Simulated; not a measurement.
**SiC (F-43m): Ge_Si, q = −1**

One charge state (−1) of a substitutional impurity in SiC (F-43m), run in a cell of 54 host atoms with 1 Si taken out and 1 Ge put in.

Main program and level: unnamed code; plane-wave PAW DFT, r2SCAN; relaxation and single points of a defect supercell at fixed charge in a uniform background.

## 1. Set-up

The cell holds 54 atoms: 26 Si, 27 C and 1 Ge. Its edges and angles: a = 9.242 Å, b = 9.242 Å, c = 9.242 Å, α = 60.0°, β = 60.0°, γ = 60.0°. It derives from SiC (space group F-43m). Nearest the centre at fractional (0.333, 0.667, 0.667): Ge35 at 0.00 Å, C30 at 1.89 Å, C34 at 1.89 Å, C36 at 1.89 Å, C18 at 1.89 Å, Si25 at 3.08 Å, Si23 at 3.08 Å, Si13 at 3.08 Å. The cell carries charge −1.

Structure file:

```xyz
54
Lattice="0.0000 6.5349 6.5349 6.5349 0.0000 6.5349 6.5349 6.5349 0.0000" Properties=species:S:1:pos:R:3 pbc="T T T"
Si    0.0000    0.0000    0.0000
C     1.0891    1.0891    1.0891
Si    2.1783    2.1783    0.0000
C     3.2674    3.2674    1.0891
Si    4.3566    4.3566    0.0000
C     5.4457    5.4457    1.0891
Si    2.1783    0.0000    2.1783
C     3.2674    1.0891    3.2674
Si    4.3566    2.1783    2.1783
C     5.4457    3.2674    3.2674
Si    6.5349    4.3566    2.1783
C     7.6240    5.4457    3.2674
Si    4.3566    0.0000    4.3566
C     5.4457    1.0891    5.4457
Si    6.5349    2.1783    4.3566
C     7.6240    3.2674    5.4457
Si    8.7132    4.3566    4.3566
C     9.8023    5.4457    5.4457
Si    0.0000    2.1783    2.1783
C     1.0891    3.2674    3.2674
Si    2.1783    4.3566    2.1783
C     3.2674    5.4457    3.2674
Si    4.3566    6.5349    2.1783
C     5.4457    7.6240    3.2674
Si    2.1783    2.1783    4.3566
C     3.2674    3.2674    5.4457
Si    4.3566    4.3566    4.3566
C     5.4457    5.4457    5.4457
Si    6.5349    6.5349    4.3566
C     7.6240    7.6240    5.4457
Si    4.3566    2.1783    6.5349
C     5.4457    3.2674    7.6240
Si    6.5349    4.3566    6.5349
C     7.6240    5.4457    7.6240
Ge    8.7132    6.5349    6.5349
C     9.8023    7.6240    7.6240
Si    0.0000    4.3566    4.3566
C     1.0891    5.4457    5.4457
Si    2.1783    6.5349    4.3566
C     3.2674    7.6240    5.4457
Si    4.3566    8.7132    4.3566
C     5.4457    9.8023    5.4457
Si    2.1783    4.3566    6.5349
C     3.2674    5.4457    7.6240
Si    4.3566    6.5349    6.5349
C     5.4457    7.6240    7.6240
Si    6.5349    8.7132    6.5349
C     7.6240    9.8023    7.6240
Si    4.3566    4.3566    8.7132
C     5.4457    5.4457    9.8023
Si    6.5349    6.5349    8.7132
C     7.6240    7.6240    9.8023
Si    8.7132    8.7132    8.7132
C     9.8023    9.8023    9.8023
```

Known beforehand: the electronic dielectric constant, 7.06, and the static one, 10.43, computed on the host (DFPT, PBEsol, on the r2SCAN cell), and a cell off the functional's own equilibrium shifts the ionic part.

The cell's shortest repeat is 9.2 Å.

The total moment is held at 1 μB.

## 2. Geometry, r2SCAN

Random displacements of about 0.05 Å break the site symmetry at the start, so that the relaxation can reach a distorted minimum if there is one. Forces are taken on a 2×2×2 shifted mesh. The cell holds 1 electron more than the neutral one, with a uniform background that keeps it neutral on the whole. The electron count is odd, so at least one spin is unpaired; this run locks the moment at 1 μB.

Contents of qm1_M1.relax/input.yaml:

```yaml
crystal:
  lattice:
    - [0.0, 2.17829624, 2.17829624]
    - [2.17829624, 0.0, 2.17829624]
    - [2.17829624, 2.17829624, 0.0]
  atoms:
    - { symbol: Si, position: [0.0, 0.0, 0.0] }
    - { symbol: C, position: [0.25, 0.25, 0.25] }
  supercell: [3, 3, 3]
  defects: [{ substitution: { at: 34, symbol: Ge } }]
total_charge: -1
basis:
  ecutwfc: 500
  xc_grid: 2
hamiltonian:
  xc: r2scan
  pseudopotentials: { kind: paw, paw: { folder: soft_1 } }
kpoints:
  mp_grid: { grid: [2, 2, 2], shift: [0.5, 0.5, 0.5] }
magnetization:
  spin_polarized: true
  initial_magnetization: 1
  spin_locking: { lock_magnetization: hard }
scf:
  occupations: { method: fixed }
  max_iter: 80
output:
  forces: true
  charged_corrections: { epsilon: 7.06, static_epsilon: 10.43 }
relax:
  f_tol: 0.02
  max_steps: 80
  random_displacement: { amplitude: 0.05, seed: 5043 }
checkpoint:
  write: "../qm1_M1.relax.run"
  compress: false
  write_wavefunctions: true
  write_every: 100000
```

On the command line:

```bash
$ dft run input.yaml --threads 4 --pin off --max-ram 7536MiB --backend cpu --events-out ev --progress --plain --runs-dir out
```

Numbers of over 12 decimals in the logs are rounded to 6 here.

The log of the run:

```text
[... repeated set-up lines and file paths are left out, and long positions are rounded to six places ...]
Warning: This run holds its total moment fixed (magnetization.spin_locking.lock_magnetization: hard) and mixes its density by anderson or broyden (scf.mixing.algorithm, typed or taken by auto). [...]
Engine: dft, aarch64-unknown-linux-gnu
Pseudopotentials: kind: paw
Pseudopotential: Si, paw, valence charge 4, recommended cutoff 500 eV (meta_gga), soft_1/Si.paw
Pseudopotential: C, paw, valence charge 4, recommended cutoff 500 eV (meta_gga), soft_1/C.paw
Pseudopotential: Ge, paw, valence charge 14, recommended cutoff 500 eV (meta_gga), soft_1/Ge.paw
Functional definition: r2SCAN
  parameter k0 = 0.174
  parameter k1 = 0.065
  parameter a1 = 4.9479
  exchange = r2scan_x(k0 = k0, k1 = k1, a1 = a1)
  correlation = r2scan_c
Crystal: 54 atoms, lattice volume = 558.142 Å³
Basis set: ecut = 500 eV, 14163 PW (Γ), exchange–correlation on 144×144×144 points (8 copies of the dense FFT grid, shifted against one another)
Bands: 168, of which v1, the nominal top of the filled ones, is band 114 counted from 1 (113 counted from 0)
Symmetry: 1 space group operations
k-points: 4 of 8 (time reversal used)
Non-local potential: Si, projectors of the file, l = 0: 2, l = 1: 2, l = 2: 1
Non-local potential: C, projectors of the file, l = 0: 2, l = 1: 2, l = 2: 1
Non-local potential: Ge, projectors of the file, l = 0: 2, l = 1: 2, l = 2: 3, l = 3: 1
PAW form: soft (Blöchl's): semilocal exchange-correlation on the pseudo side does not see the compensation charge
PAW frozen core: Si, regenerated for the run's functional (the file was generated under x = pbe(κ = 0.804, μ = 0.219515), c = pbe(β = 0.066725))
PAW frozen core: C, regenerated for the run's functional (the file was generated under x = pbe(κ = 0.804, μ = 0.219515), c = pbe(β = 0.066725))
PAW frozen core: Ge, regenerated for the run's functional (the file was generated under x = pbe(κ = 0.804, μ = 0.219515), c = pbe(β = 0.066725))
PAW one-centre angular grid: Si, 302 points (default); XC on 160 Gauss nodes
PAW one-centre angular grid: C, 302 points (default); XC on 219 of its mesh's 2255 points in the sphere
PAW one-centre angular grid: Ge, 590 points (default); XC on 160 Gauss nodes
Initial density: superposition of atomic densities (chi_scale 0.1, normalization cell)
Starting moments: Σ|m| = 1 μB on 54 of 54 sites
Initial wavefunctions: pseudopotential atomic-orbital guess
Functional: x = r2scan, c = r2scan; τ floored in thin density (d = 2e-4 eV/Å³)
SCF iter   1: F=—  HF=-27750.176329 eV  |F-HF|=—  |Δ(HF+E_count)|=         —  Δρ=7.20e-2 (↑7.08e-2 ↓7.20e-2)  dr2=1.41e2  dr2_τ=3.78e0  dr2_m=4.93e-3  M=1.000 μB ∫|m|=1.000 μB  β_m=1.20  ethr=3.10e-3  ⟨swp⟩=5.0  Hψ=4630  notcnv=0  defer=416
preconditioner: auto → Resta (q_TF=auto, 2.348 Å⁻¹)  ε∞=3.8  [insulator: Δε(μ)=0.021 eV  Ē_g=13.723 eV  n_scr=112 (ndim 8)  ℏωp=23.2 eV  f_vac=0.000  ε∞_Penn≈3.8]
spin=Collinear: Resta preconditioning applied to the charge; magnetization (m = ρ↑ − ρ↓) channel mixes plain (no charge-response kernel on spin).
SCF iter   2: F=—  HF=-27722.736954 eV  |F-HF|=—  |Δ(HF+E_count)|=    2.74e1  Δρ=4.18e-2 (↑4.17e-2 ↓4.18e-2)  dr2=4.64e1  dr2_τ=1.87e-1  dr2_m=1.01e-4  M=1.000 μB ∫|m|=1.017 μB  β_m=1.20  ethr=3.10e-3  ⟨swp⟩=3.0  Hψ=2326  notcnv=0  defer=416  κ⁻¹=1.0e0(r=1)
SCF iter   3: F=—  HF=-27713.917434 eV  |F-HF|=—  |Δ(HF+E_count)|=    8.82e0  Δρ=1.57e-2 (↑1.57e-2 ↓1.57e-2)  dr2=3.78e0  dr2_τ=1.72e-2  dr2_m=7.67e-5  M=1.000 μB ∫|m|=1.049 μB  β_m=1.20  ethr=3.10e-3  ⟨swp⟩=3.0  Hψ=2113  notcnv=0  defer=413  κ⁻¹=6.2e-2(r=2)
SCF iter   4: F=—  HF=-27714.284037 eV  |F-HF|=—  |Δ(HF+E_count)|=   3.67e-1  Δρ=1.04e-2 (↑1.04e-2 ↓1.04e-2)  dr2=1.34e0  dr2_τ=7.39e-3  dr2_m=1.44e-5  M=1.000 μB ∫|m|=1.044 μB  β_m=1.20  ethr=1.67e-3  ⟨swp⟩=2.8  Hψ=2108  notcnv=0  defer=414  κ⁻¹=3.3e-3(r=3)
SCF iter   5: F=—  HF=-27714.524045 eV  |F-HF|=—  |Δ(HF+E_count)|=   2.40e-1  Δρ=1.14e-3 (↑1.14e-3 ↓1.09e-3)  dr2=1.63e-2  dr2_τ=3.84e-4  dr2_m=4.72e-5  M=1.000 μB ∫|m|=1.033 μB  β_m=1.20  ethr=5.90e-4  ⟨swp⟩=3.0  Hψ=1886  notcnv=0  defer=416  κ⁻¹=4.8e-5(r=4)
SCF iter   6: F=—  HF=-27714.523319 eV  |F-HF|=—  |Δ(HF+E_count)|=   7.26e-4  Δρ=6.58e-4 (↑6.36e-4 ↓6.58e-4)  dr2=6.42e-3  dr2_τ=4.20e-5  dr2_m=1.26e-5  M=1.000 μB ∫|m|=1.036 μB  β_m=1.20  ethr=7.17e-6  ⟨swp⟩=2.0  Hψ=1882  notcnv=0  defer=420  κ⁻¹=2.1e-5(r=5)
SCF iter   7: F=—  HF=-27714.524272 eV  |F-HF|=—  |Δ(HF+E_count)|=   9.54e-4  Δρ=2.54e-4 (↑2.46e-4 ↓2.54e-4)  dr2=9.60e-4  dr2_τ=7.00e-6  dr2_m=1.43e-6  M=1.000 μB ∫|m|=1.036 μB  β_m=1.20  ethr=2.83e-6  ⟨swp⟩=2.0  Hψ=2268  notcnv=0  defer=420  κ⁻¹=4.9e-6(r=6)
SCF iter   8: F=—  HF=-27714.524278 eV  |F-HF|=—  |Δ(HF+E_count)|=   5.82e-6  Δρ=7.92e-5 (↑7.62e-5 ↓7.92e-5)  dr2=1.20e-4  dr2_τ=7.64e-7  dr2_m=7.19e-7  M=1.000 μB ∫|m|=1.035 μB  β_m=1.20  ethr=4.23e-7  ⟨swp⟩=2.0  Hψ=1875  notcnv=0  defer=420  κ⁻¹=1.6e-6(r=7)
SCF iter   9: F=—  HF=-27714.524288 eV  |F-HF|=—  |Δ(HF+E_count)|=   1.00e-5  Δρ=3.99e-5 (↑3.99e-5 ↓3.75e-5)  dr2=2.90e-5  dr2_τ=9.39e-8  dr2_m=1.38e-7  M=1.000 μB ∫|m|=1.035 μB  β_m=1.20  ethr=5.29e-8  ⟨swp⟩=2.0  Hψ=1860  notcnv=0  defer=420  κ⁻¹=2.2e-7(r=8)
SCF iter  10: F=—  HF=-27714.524289 eV  |F-HF|=—  |Δ(HF+E_count)|=   9.74e-7  Δρ=1.66e-5 (↑1.52e-5 ↓1.66e-5)  dr2=3.68e-6  dr2_τ=2.24e-8  dr2_m=7.39e-8  M=1.000 μB ∫|m|=1.035 μB  β_m=1.20  ethr=4.41e-9  ⟨swp⟩=4.0  Hψ=3842  notcnv=0  κ⁻¹=8.7e-8(r=8)
SCF iter  11: F=-27714.524287 eV  HF=-27714.524287 eV  |F-HF|=6.73e-7  |Δ(HF+E_count)|=   1.92e-6  Δρ=7.95e-6 (↑7.95e-6 ↓7.87e-6)  dr2=9.05e-7  dr2_τ=6.23e-9  dr2_m=3.26e-9  M=1.000 μB ∫|m|=1.035 μB  ethr=1.62e-9  ⟨swp⟩=3.0  Hψ=3112  notcnv=0
SCF 1 converged in 11 iterations: F = -27714.524287 eV  dr2 = 9.05e-7
  greatest PAW one-centre occupation: 0.998 electrons in one spin orbital (limit 2), on the Ge atom at site 34 (counted from 0), in its partial waves of l = 2
relax step   1: F+E_penalty+E_count = -27714.52428654 eV  Δ(F+E_penalty+E_count) = +0.000e0 eV  max|allowed force component| = 2.255e0 eV/Å  Δτ_max = 0.0000 Å  (11 SCF iters, dr2 threshold 1.00e-5 eV, accepted)
[... the SCF cycles and remarks between the steps are left out from here to the last step ...]
relax step   2: F+E_penalty+E_count = -27716.02026649 eV  Δ(F+E_penalty+E_count) = -1.496e0 eV  max|allowed force component| = 1.195e0 eV/Å  Δτ_max = 0.0696 Å  (8 SCF iters, dr2 threshold 1.00e-4 eV, accepted)
relax step   3: F+E_penalty+E_count = -27716.51715022 eV  Δ(F+E_penalty+E_count) = -4.969e-1 eV  max|allowed force component| = 3.917e-2 eV/Å  Δτ_max = 0.0379 Å  (6 SCF iters, dr2 threshold 8.93e-5 eV, accepted)
relax step   4: F+E_penalty+E_count = -27716.51715779 eV  Δ(F+E_penalty+E_count) = -7.576e-6 eV  max|allowed force component| = 3.992e-2 eV/Å  Δτ_max = 0.0000 Å  (6 SCF iters, accepted)
relax step   5: F+E_penalty+E_count = -27716.51725845 eV  Δ(F+E_penalty+E_count) = -1.007e-4 eV  max|allowed force component| = 6.943e-2 eV/Å  Δτ_max = 0.0055 Å  (8 SCF iters, accepted)
relax step   6: F+E_penalty+E_count = -27716.51784963 eV  Δ(F+E_penalty+E_count) = -5.912e-4 eV  max|allowed force component| = 1.266e-2 eV/Å  Δτ_max = 0.0022 Å  (5 SCF iters, dr2 threshold 4.82e-6 eV, accepted)
iter 1 solved again at ethr=1.14e-10 eV; its pass at ethr=3.10e-3 eV (dr2=2.58e-7 eV) is discarded
SCF iter   1: F=—  HF=-27716.517850 eV  |F-HF|=—  |Δ(HF+E_count)|=         —  Δρ=4.44e-6 (↑4.44e-6 ↓4.12e-6)  dr2=2.57e-7  dr2_τ=1.67e-9  dr2_m=7.20e-9  M=1.000 μB ∫|m|=1.032 μB  β_m=1.20  ethr=1.14e-10  ⟨swp⟩=1.0  Hψ=3160  notcnv=0  defer=419
SCF iter   2: F=—  HF=-27716.517850 eV  |F-HF|=—  |Δ(HF+E_count)|=   7.39e-8  Δρ=3.15e-6 (↑3.15e-6 ↓3.09e-6)  dr2=1.49e-7  dr2_τ=6.29e-10  dr2_m=7.93e-10  M=1.000 μB ∫|m|=1.032 μB  β_m=1.20  ethr=1.13e-10  ⟨swp⟩=2.4  Hψ=1758  notcnv=0  defer=419  κ⁻¹=1.0e0(r=1)
SCF iter   3: F=—  HF=-27716.517850 eV  |F-HF|=—  |Δ(HF+E_count)|=   5.13e-8  Δρ=1.29e-6 (↑1.10e-6 ↓1.29e-6)  dr2=2.63e-8  dr2_τ=1.33e-10  dr2_m=6.48e-10  M=1.000 μB ∫|m|=1.032 μB  β_m=1.20  ethr=4.41e-11  ⟨swp⟩=4.0  Hψ=3727  notcnv=0  κ⁻¹=6.1e-2(r=2)
SCF iter   4: F=-27716.517850 eV  HF=-27716.517850 eV  |F-HF|=1.63e-9  |Δ(HF+E_count)|=   1.53e-8  Δρ=5.23e-7 (↑4.80e-7 ↓5.23e-7)  dr2=5.36e-9  dr2_τ=2.29e-11  dr2_m=1.93e-10  M=1.000 μB ∫|m|=1.032 μB  ethr=1.16e-11  ⟨swp⟩=3.0  Hψ=2890  notcnv=0
SCF 7 converged in 4 iterations: F = -27716.517850 eV  dr2 = 5.36e-9
relax step   7: F+E_penalty+E_count = -27716.51784970 eV  Δ(F+E_penalty+E_count) = -7.021e-8 eV  max|allowed force component| = 1.285e-2 eV/Å  Δτ_max = 0.0000 Å  (4 SCF iters, accepted)
NSCF: frozen V_eff on 4 k-points
the band table was solved once a step of the walk had ended and its energy, with any forces and stress, was formed, with the checks that follow a solve (7830 applications of the Hamiltonian). They found nothing against the state; [...]
iter 1 solved again at ethr=2.35e-12 eV; its pass at ethr=3.10e-3 eV (dr2=5.33e-9 eV) is discarded
SCF iter   1: F=—  HF=-27716.517850 eV  |F-HF|=—  |Δ(HF+E_count)|=         —  Δρ=5.23e-7 (↑4.80e-7 ↓5.23e-7)  dr2=5.34e-9  dr2_τ=2.30e-11  dr2_m=1.94e-10  M=1.000 μB ∫|m|=1.032 μB  β_m=1.20  ethr=2.35e-12  ⟨swp⟩=2.0  Hψ=4601  notcnv=0
SCF iter   2: F=-27716.517850 eV  HF=-27716.517850 eV  |F-HF|=1.03e-9  |Δ(HF+E_count)|=   1.27e-9  Δρ=3.72e-7 (↑3.30e-7 ↓3.72e-7)  dr2=2.88e-9  dr2_τ=8.96e-12  dr2_m=1.32e-11  M=1.000 μB ∫|m|=1.032 μB  ethr=2.35e-12  ⟨swp⟩=2.0  Hψ=2253  notcnv=0
SCF 8 converged in 2 iterations: F = -27716.517850 eV  dr2 = 2.88e-9
NSCF: frozen V_eff on 4 k-points
the band table was solved once a step of the walk had ended and its energy, with any forces and stress, was formed, with the checks that follow a solve (4950 applications of the Hamiltonian). They found nothing against the state; [...]
SCF converged after 2 iterations
Stability not checked: this state was not tested for a lower state beside it, because the mixer in use, unlike msr1, does not test its closes by its own steps (another_mixer; see scf.mixing.algorithm and scf.lower_state_search)
Magnetization: 1.0000 μB (114.0000 up, 113.0000 down)
Absolute magnetization: 1.0368 μB (∫|ρ↑−ρ↓|, with the PAW one-centre terms)
Spin contamination: 0.0008 ħ² per cell (⟨S²⟩ above its minimum at these occupations)
Per-site moments (μB) at R_I (Å): [(0.00478579, 0.777646), (0.00168505, 0.777666), (0.00475552, 0.777566), [... 51 left out ...]
Free energy (F): -27716.517850 eV
Harris-Foulkes:  -27716.517850 eV  (|F-HF|=1.03e-9)
Internal energy: -27716.517850 eV  (E = F + TS)
E sigma→0 (E₀):  -27716.517850 eV
Fermi energy:    11.986660 (↑ 12.230186, ↓ 9.402997) eV
--- Per-component energies (eV) ---
  E_band       = 572.067322
  E_kinetic    = 3682.765120
  E_local      = -5274.116985  (includes V_loc(G=0)·N_el)
  E_nonlocal   = 1392.559038
  E_hartree    = 2198.508880
  E_xc         = -2763.233944
  E_vxc        = -3214.343656  (∫ρ·V_xc dr)
  E_paw        = -18250.742550  (= ΣΔE_a)
  E_vpaw       = -562.142975  (= ΣTr[D̂ρ^β])
  E_aug_tail   = 0.000372  (compensation charges beyond the density's cutoff)
  E_vtau       = 150.328561  (kinetic-family band-sum trace: ∫τ·v_τ [+ j·A + Jᵃ·Aᵃ] dr)
  E_ewald      = -8698.515864
  E_core_change = -3.741916  (= ΣΔE_core)
  E_smearing   = -0.000000  (= −TS)
  E_closure    = -0.000000  (closes the sum)
  E_deformation_potential = -18.200822  (in the stress; not in F)
  Σ components = -27716.517850   (vs F -27716.517850, Δ=0.00e0)
--- Forces (eV/Å), atoms counted from 1 ---
  atom   1  Si    -0.00334712     0.00810179    -0.00490096
  atom   2  C      0.00484300    -0.00293967     0.00138754
  [... 2 atoms left out ...]
  atom   5  Si     0.00268098    -0.00535529    -0.00157989
  [... 7 atoms left out ...]
  atom  13  Si    -0.00719328     0.00472385     0.00387677
  [... 4 atoms left out ...]
  atom  18  C     -0.00051509    -0.00232600    -0.00208884
  [... 4 atoms left out ...]
  atom  23  Si     0.00511850    -0.00630045    -0.00480791
  [... 6 atoms left out ...]
  atom  30  C     -0.00380014    -0.00070852     0.00006666
  atom  31  Si    -0.00797350    -0.00616603     0.00028785
  [... 2 atoms left out ...]
  atom  34  C     -0.00362917    -0.00155367     0.00069656
  atom  35  Ge     0.00372201     0.00474349     0.00358560
  atom  36  C     -0.00138137    -0.00459048    -0.00338235
  [... 16 atoms left out ...]
  atom  53  Si    -0.00748762     0.00815624    -0.00340397
  [... 1 atom left out ...]
  max |Σ_I F_I| component: 2.85e-3 eV/Å
--- Charged-cell corrections in eV (Makov–Payne, q = -1.000 e, ε = 10.430) ---
  F (periodic)     = -27716.517850  (uncorrected; the corrections below are reported, never added to it)
  E_corr1          = +0.242156  (monopole, q²α_M/2εL)
  F Makov-Payne    = -27716.275694  (F + E_corr1; no measured alignment; for a localised charge, not one spread in a band: unchecked)
  no potential alignment in this run, which stands beside a crystal: run the host's input off dft write-host-input, and read the two finished runs by dft place-levels (neither reads a slab, a wire or a sheet, whose cell leaves a vacuum)
--- Band table (eV; the first three rows and the last of 8) ---
  k-point 0 ↑: bands = ["-14.8726", "-14.8724", "-14.8721", "-14.7908", [... 160 left out ...] "17.9769", "18.4349", "18.4992", "18.4993"]
  k-point 1 ↑: bands = ["-14.8726", "-14.8724", "-14.8721", "-14.7908", [... 160 left out ...] "18.0721", "18.1035", "18.1754", "18.3530"]
  [... further k-points left out ...]
--- Relaxed structure (7 steps of the walk, 7 accepted, 0 SCFs on fresh bases) ---
  F+E_penalty+E_count = -27716.51784970 eV   max|allowed force component| = 1.285e-2 eV/Å
  atoms:
    - { symbol: Si, position: [-0.000130, -0.000393, 9.170261571812084e-5] }
    - { symbol: C, position: [0.083336, 0.082838, 0.083496] }
    [... 2 atoms left out ...]
    - { symbol: Si, position: [-0.001414, 0.000616, 0.667084] }
    [... 7 atoms left out ...]
    - { symbol: Si, position: [-0.001552, 0.666489, 0.001336] }
    [... 4 atoms left out ...]
    - { symbol: C, position: [0.074615, 0.752481, 0.753149] }
    [... 4 atoms left out ...]
    - { symbol: Si, position: [0.333266, 0.000666, 0.666950] }
    [... 6 atoms left out ...]
    - { symbol: C, position: [0.419308, 0.407783, 0.753150] }
    - { symbol: Si, position: [0.333170, 0.666351, 0.001450] }
    [... 2 atoms left out ...]
    - { symbol: C, position: [0.419332, 0.752493, 0.408382] }
    - { symbol: Ge, position: [0.332964, 0.666142, 0.666734] }
    - { symbol: C, position: [0.419217, 0.752357, 0.753065] }
    [... 16 atoms left out ...]
    - { symbol: Si, position: [0.667512, 0.666445, 0.666940] }
    [... 1 atom left out ...]
```

Wall time 6.7 min (4 threads of Arm Neoverse V1, shared host); peak memory 3.4 GiB.

Step by step:

```csv
step,energy less that of the first step (eV),largest force component (eV/Å)
1,0.0000,2.2548
2,-1.4960,1.1953
3,-1.9929,0.0392
4,-1.9929,0.0399
5,-1.9930,0.0694
6,-1.9936,0.0127
7,-1.9936,0.0129
```

The atoms that moved most (Å, from the sites as typed, ahead of the random displacement, the mean shift of all atoms taken out):

```csv
atom,dx,dy,dz,length
C34,-0.037,-0.037,0.038,0.064
C18,0.038,-0.036,-0.037,0.064
C30,-0.036,0.038,-0.037,0.064
C36,0.036,0.037,0.036,0.063
Si31,0.008,0.008,0.001,0.012
Si13,0.009,-0.001,-0.007,0.011
Si51,-0.007,-0.001,0.008,0.011
Si25,-0.002,0.008,-0.007,0.011
```

The largest force component ends at 0.0128 eV/Å, within the tolerance of 0.02 eV/Å. The energy fell by 1.99 eV, counted from the randomly displaced start.

Neighbours of Ge35 at the end:

```csv
atom,distance (Å)
C18,1.949
C34,1.949
C30,1.950
C36,1.953
Si17,3.087
Si29,3.087
Si33,3.088
Si5,3.091
Si47,3.091
Si21,3.091
Si51,3.092
Si25,3.092
Si13,3.092
Si23,3.094
Si53,3.094
Si31,3.095
```

(Continued in part 2 of 2.)

[Logs are printed without paths, hosts, clocks, repeated set-up lines and the standing remarks that a program may print on its own settings, such as how far it seeks lower states.]

[Hosts, paths, dates, database ids (printed as entryN), source tags and the programs' standing remarks are cut or masked in the printed files.]

[A defect's name tells the site on which it was built; relaxed atoms can leave that site.]

[For some hosts the program warned that the k-mesh of the response run may be too coarse for force constants and the static dielectric constant; such warnings are not shown here.]
